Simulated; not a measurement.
# Quasiparticle gap of SrHfO3 (Pm-3m), part 2 of 2

Wanted: the gap of SrHfO3 (Pm-3m) with a many-body correction, and the time that it takes.

LDA, then G0W0 on it, plane waves, PAW. Known limits of the many-body steps: finite bands, screening cutoff and k mesh; no spin-orbit coupling in G0W0.

So far. Step 2 (Bands along the symmetry lines): Over mesh and path the gap is 3.644 eV, from k = (0.500, 0.500, 0.500) to k = Γ. The least direct gap found is 3.833 eV, at k = Γ. The program's warnings for this run: pseudo functional mismatch. Step 3 (The quasiparticle correction): Over 7 of 10 irreducible mesh points the G0W0 gap is 5.518 eV, from k = (-0.500, -0.500, -0.500) to k = Γ. The LDA gap of this run on the mesh is 3.639 eV.

In doubt: masses and optical values from hybrid runs of this build are listed as unsure (in some of the runs), which bears on the screening that GW takes from such a start.

## Step 4: Spin-orbit coupling

This run has two-component orbitals with spin-orbit coupling.

This step: DFT, LDA with spin-orbit coupling, plane waves, PAW.

File input.yaml:

```yaml
crystal:
  lattice:
    - [4.1138, 0.0, 0.0]
    - [0.0, 4.1138, 0.0]
    - [0.0, 0.0, 4.1138]
  atoms:
    - { symbol: Sr, position: [0.5, 0.5, 0.5] }
    - { symbol: Hf, position: [0.0, 0.0, 0.0] }
    - { symbol: O, position: [0.5, 0.0, 0.0] }
    - { symbol: O, position: [0.0, 0.5, 0.0] }
    - { symbol: O, position: [0.0, 0.0, 0.5] }
kpoints:
  mp_grid: { grid: [6, 6, 6] }
  band_path:
    path: [[0.0, 0.0, 0.0], [0.0, 0.5, 0.0], [0.5, 0.5, 0.0], [0.5, 0.5, 0.5]]
    npoints: 1
hamiltonian:
  xc: lda
  pseudopotentials: { kind: paw_fr, paw: { folder: "./paw" } }
scf:
  occupations: { method: fixed }
  n_extra_bands: 10
magnetization:
  noncollinear: true
  spin_orbit: true
output:
  eigenvalues: true
  write_density: true
  write_potential: true
  elf: true
  volumetric_format: npy
```

On the command line:

```sh
dft run input.yaml --threads 3 --pin off --max-ram 92160MiB --backend cuda --events-out ev --progress --plain --runs-dir out --devices 1 --max-vram 13GiB
```

Numbers of over 12 decimals in the logs are rounded to 6 here.

Log:

```text
[...]
GPUs: using 1 of 1 available (devices: 1).
[...]
non-collinear run that drives no moment, with spin-orbit: no starting moment large enough to seed its density (crystal.atoms[].spin), no starting occupations that ask for one, no magnetisation constraint and no magnetic field, so the semilocal B_xc is pinned to zero
[...]
GPU FFT provider: cuFFT
GPU libraries: cuBLAS 13.8.2, cuFFT 12.4.0, cuSOLVER 12.3.4
Crystal: 5 atoms, lattice volume = 69.619 Å³
Basis set: ecut = 420 eV, 1357 PW (Γ)
Bands: 64, of which v1, the nominal top of the filled ones, is band 54 counted from 1 (53 counted from 0)
Symmetry: 48 space group operations + 48 with time reversal
[...]
k-points: 20 of 216
Projection manifold: j_resolved (fully-relativistic pseudo-atomic orbitals)
[...]
GPU buffer pool allocated for 27000 grid points (all kernels)
[...]
SCF iter   1: F=—  HF=-20616.954911 eV  |F-HF|=—  |Δ(HF+E_count)|=         —  Δρ=9.28e-2  dr2=5.03e0  dr2_m=0.00e0 (ungated)  ethr=3.10e-3  |M|=0.00e0 ∫|m|=0.00e0 μB  |m|>n=0.0e0 m-floor=0.0e0 τ_xc=0.0e0  β_m=0.30  ⟨swp⟩=6.5  Hψ=2698  notcnv=0  defer=106
[...]
spin=Noncollinear: Resta preconditioning applied to the charge; magnetization (m_x, m_y, m_z) channels mix plain (no charge-response kernel on spin).
SCF iter   2: F=—  HF=-20615.896157 eV  |F-HF|=—  |Δ(HF+E_count)|=    1.06e0  Δρ=4.56e-2  dr2=1.23e0  dr2_m=0.00e0 (ungated)  ethr=3.10e-3  |M|=0.00e0 ∫|m|=0.00e0 μB  |m|>n=0.0e0 m-floor=0.0e0 τ_xc=0.0e0  β_m=0.40  ⟨swp⟩=3.5  Hψ=1211  notcnv=0  defer=104
[...]
SCF iter   9: F=-20615.537280 eV  HF=-20615.537280 eV  |F-HF|=5.65e-9  |Δ(HF+E_count)|=   2.62e-7  Δρ=6.71e-6  dr2=2.67e-8  dr2_m=0.00e0 (ungated)  ethr=1.85e-10  |M|=0.00e0 ∫|m|=0.00e0 μB  |m|>n=0.0e0 m-floor=0.0e0 τ_xc=0.0e0  ⟨swp⟩=16.0  Hψ=3279  notcnv=0
SCF 1 converged in 9 iterations: F = -20615.537280 eV  dr2 = 2.67e-8
[...]
concurrent solve slots: 2 of 3 are kept, ahead of what memory takes: no pass of the eigensolver takes more rounds on 2
[...]
SCF converged after 9 iterations
Magnetization: |M| = 0.0000 μB,  M = (+0.0000, +0.0000, +0.0000) μB
Absolute magnetization: 0.0000 μB (∫|m|)
  site 0: m = (+0.0000, +0.0000, +0.0000) μB, |m| = 0.0000 μB  (R = 1.20 Å)
  site 1: m = (+0.0000, +0.0000, +0.0000) μB, |m| = 0.0000 μB  (R = 0.85 Å)
  site 2: m = (+0.0000, +0.0000, +0.0000) μB, |m| = 0.0000 μB  (R = 0.85 Å)
  site 3: m = (+0.0000, +0.0000, +0.0000) μB, |m| = 0.0000 μB  (R = 0.85 Å)
  site 4: m = (+0.0000, +0.0000, +0.0000) μB, |m| = 0.0000 μB  (R = 0.85 Å)
Free energy (F): -20615.537280 eV
[...]
Internal energy: -20615.537280 eV  (E = F + TS)
E sigma→0 (E₀):  -20615.537280 eV
Fermi energy:    10.019754 eV
[...]
--- Band table (eV; the first three rows and the last of 20) ---
  k-point 0: bands = [... 50 lower, 9.9308, 9.9308, 9.9308, 9.9308, 13.5809, 13.5809, 13.5809, 13.5809, ... 6 higher]
  k-point 1: bands = [... 50 lower, 9.6609, 9.6609, 9.8588, 9.8588, 13.7588, 13.7588, 14.2396, 14.2396, ... 6 higher]
  k-point 2: bands = [... 50 lower, 9.5408, 9.5408, 9.7836, 9.7836, 14.0468, 14.0468, 15.5822, 15.5822, ... 6 higher]
  k-point 19: bands = [... 50 lower, 10.0198, 10.0198, 10.0198, 10.0198, 16.1329, 16.1329, 16.2002, 16.2002, ... 6 higher]
```

Run time: 14 s. Hardware: 1 × NVIDIA H100 80GB HBM3 (shared by 6 runs) with 3 threads of AMD EPYC 7R13 (Zen 3), shared host; peak memory 1 GiB.

Numbers from this step:

| Quantity | Value |
| --- | --- |
| gap | 3.561 eV |
| valence top at | R |
| conduction bottom at | Γ |
| least direct gap | 3.650 eV |

Over mesh and listed points the gap is 3.561 eV, from k = (0.500, 0.500, 0.500) to k = Γ. The least direct gap found is 3.650 eV, at k = Γ. LDA+SOC against LDA: 3.561 − 3.644 = −0.083 eV, with the same mesh, set of files (read in its fully relativistic form for the spin-orbit run) and cutoff, and both edges at the same k points. The spin-orbit run sees mesh and listed points alone, so its gap is an upper bound: the coupling can move an edge off these points, and the change over the zone, its sign included where it is small, is not known. The program's warnings for this run: pseudo functional mismatch.

## Step 5: The runs together

Each gap is the least one over the points named; times are wall times on shared hosts, not benchmarks. A G0W0 time includes the run's own self-consistent start. Runs with listed points see these and the mesh alone, so an edge that moves elsewhere is missed. Rows marked * are further runs, not shown as steps, whose inputs differ from the G0W0 step on the same start in the columns given; solver thresholds can differ too. Symmetry makes (0.500, 0.500, 0.500) and (-0.500, -0.500, -0.500) one point.

| level | mesh | files, cutoff | bands summed, screening | points | gap (eV) | valence top | conduction bottom | least direct gap (eV) | time |
| --- | --- | --- | --- | --- | --- | --- | --- | --- | --- |
| LDA | 6×6×6 | soft_1 PAW, 420 eV | - | mesh and path | 3.644 | (0.500, 0.500, 0.500) | Γ | 3.833 | 3.7 s |
| LDA+SOC | 6×6×6 | soft_1 PAW, 420 eV | - | mesh and listed points | 3.561 | (0.500, 0.500, 0.500) | Γ | 3.650 | 14 s |
| G0W0@LDA* | 4×4×4 | soft_1 PAW, 420 eV | 117, 69 eV | 7 of 10 irreducible mesh points | 5.390 | (-0.500, -0.500, -0.500) | Γ | 5.645 | 20 s |
| G0W0@LDA* | 4×4×4 | soft_1 PAW, 420 eV | 283, 138 eV | 7 of 10 irreducible mesh points | 5.419 | (-0.500, -0.500, -0.500) | Γ | 5.683 | 21 s |
| G0W0@LDA | 4×4×4 | soft_1 PAW, 420 eV | 578, 230 eV | 7 of 10 irreducible mesh points | 5.518 | (-0.500, -0.500, -0.500) | Γ | 5.795 | 14 s |
| G0W0@LDA* | 4×4×4 | soft_1 PAW, 420 eV | 283, 138 eV, plasmon pole | 7 of 10 irreducible mesh points | 5.398 | (-0.500, -0.500, -0.500) | Γ | 5.655 | 24 s |

## Step 6: Summary of results

| Quantity | Value |
| --- | --- |
| LDA gap over mesh and path | 3.644 eV, from k = (0.500, 0.500, 0.500) to k = Γ |
| G0W0@LDA gap over 7 of 10 irreducible mesh points | 5.518 eV, from k = (-0.500, -0.500, -0.500) to k = Γ |
| LDA+SOC gap over mesh and listed points | 3.561 eV |
| GW settings | 4×4×4 mesh, 551 empty bands, screening to 230 eV |
| known limits | finite bands, screening cutoff and k mesh; no spin-orbit coupling in G0W0 |

**Reading.** Over 7 of 10 irreducible mesh points the G0W0 gap is 5.518 eV, from k = (-0.500, -0.500, -0.500) to k = Γ. The LDA gap of this run on the mesh is 3.639 eV. The two states that bound the G0W0 gap lie that far apart at the start, so the correction of the gap is 5.518 − 3.639 = +1.879 eV. The valence state moves by 9.252 − 10.025 = −0.773 eV and the conduction state by 14.770 − 13.664 = +1.106 eV, on the run's own scale; with 117 bands the edge states move by −0.235 and +1.516 eV, so the split between the edges depends on the bands and cutoff. Both edges that LDA shows over mesh and path lie at k points where levels were corrected. Levels at other points were not corrected, so a lower G0W0 gap elsewhere in the zone is not ruled out. From 117 bands and 69 eV to 578 bands and 230 eV the gap moves by 5.518 − 5.390 = +0.128 eV (rung by rung 5.390, 5.419, 5.518 eV); bands and screening cutoff rise together, so their parts are not told apart. A line in one over the bands through the two highest rungs gives 5.518 + (5.518 − 5.419) × 283 / (578 − 283) = 5.613 eV, and through the pair below 5.419 + (5.419 − 5.390) × 117 / (283 − 117) = 5.439 eV. The two differ by 0.174 eV, not under the 0.030 eV asked, so the law does not hold well over these rungs and the limit is not known. With the plasmon pole model in place of the contour deformation model and all else as in the G0W0@LDA row with 283 bands, the gap differs by 5.398 − 5.419 = −0.021 eV. G0W0 on other starts in this series, not shown as steps and not all at these settings: 6.023 eV on HSE06 (4×4×4, soft_1 PAW, 283 bands, 138 eV) and 6.238 eV on PBE0 (4×4×4, soft_1 PAW, 283 bands, 138 eV). LDA+SOC against LDA: 3.561 − 3.644 = −0.083 eV, with the same mesh, set of files (read in its fully relativistic form for the spin-orbit run) and cutoff, and both edges at the same k points. The spin-orbit run sees mesh and listed points alone, so its gap is an upper bound: the coupling can move an edge off these points, and the change over the zone, its sign included where it is small, is not known. What spin-orbit coupling does to the G0W0 levels was not computed, so no sum with the G0W0 gap is formed. For the G0W0 step: the program's warnings for this run: pseudo functional mismatch. For the further run with 117 bands on the 4×4×4 mesh, the program warns: pseudo functional mismatch. For the further run with 283 bands on the 4×4×4 mesh, the program warns: pseudo functional mismatch. The G0W0 runs are scalar-relativistic. This is the ideal cubic cell; tilts or off-centring, which many perovskites show locally, are not in it. No pair of G0W0 runs that differ in the mesh alone is shown (4×4×4 is a supercell whose nearest images lie 16 Å apart), so the error from the mesh is not known here. G0W0@LDA runs of this series with other atomic data on the same mesh, not shown as steps, give 5.429 eV (hard PAW, 930 eV, 283 bands, screening to 138 eV; the table's row with the same empty bands and screening cutoff has 5.419 eV); where bands and cutoffs differ too, the part of the files is not isolated.

[Paths, hosts, dates, memory and timing lines, banners, echoed tables and standing remarks are left out of the program output.]

[Logs are printed without paths, hosts, clocks, repeated set-up lines and the standing remarks that a program may print on its own settings, such as how far it seeks lower states.]

[Runs of the session that timed out or met a known fault of the program may be left out.]

[Cells called generated may have been cut or substituted from an entry of the Crystallography Open Database or the Materials Project.]

[Hosts, paths, dates, database ids (printed as entryN), source tags and the programs' standing remarks are cut or masked in the printed files.]

[Where an RPA ε∞ is given, it is that of the G0W0 mesh and is not shown converged in it. Names of k-points follow the symmetry that the program found, which can be lower than the space group named. Band edges on a path are those of the sampled points; other points can move an edge, and change direct to indirect where valleys lie close.]

[Hybrid gaps are those of their k-mesh and are not shown converged in it.]
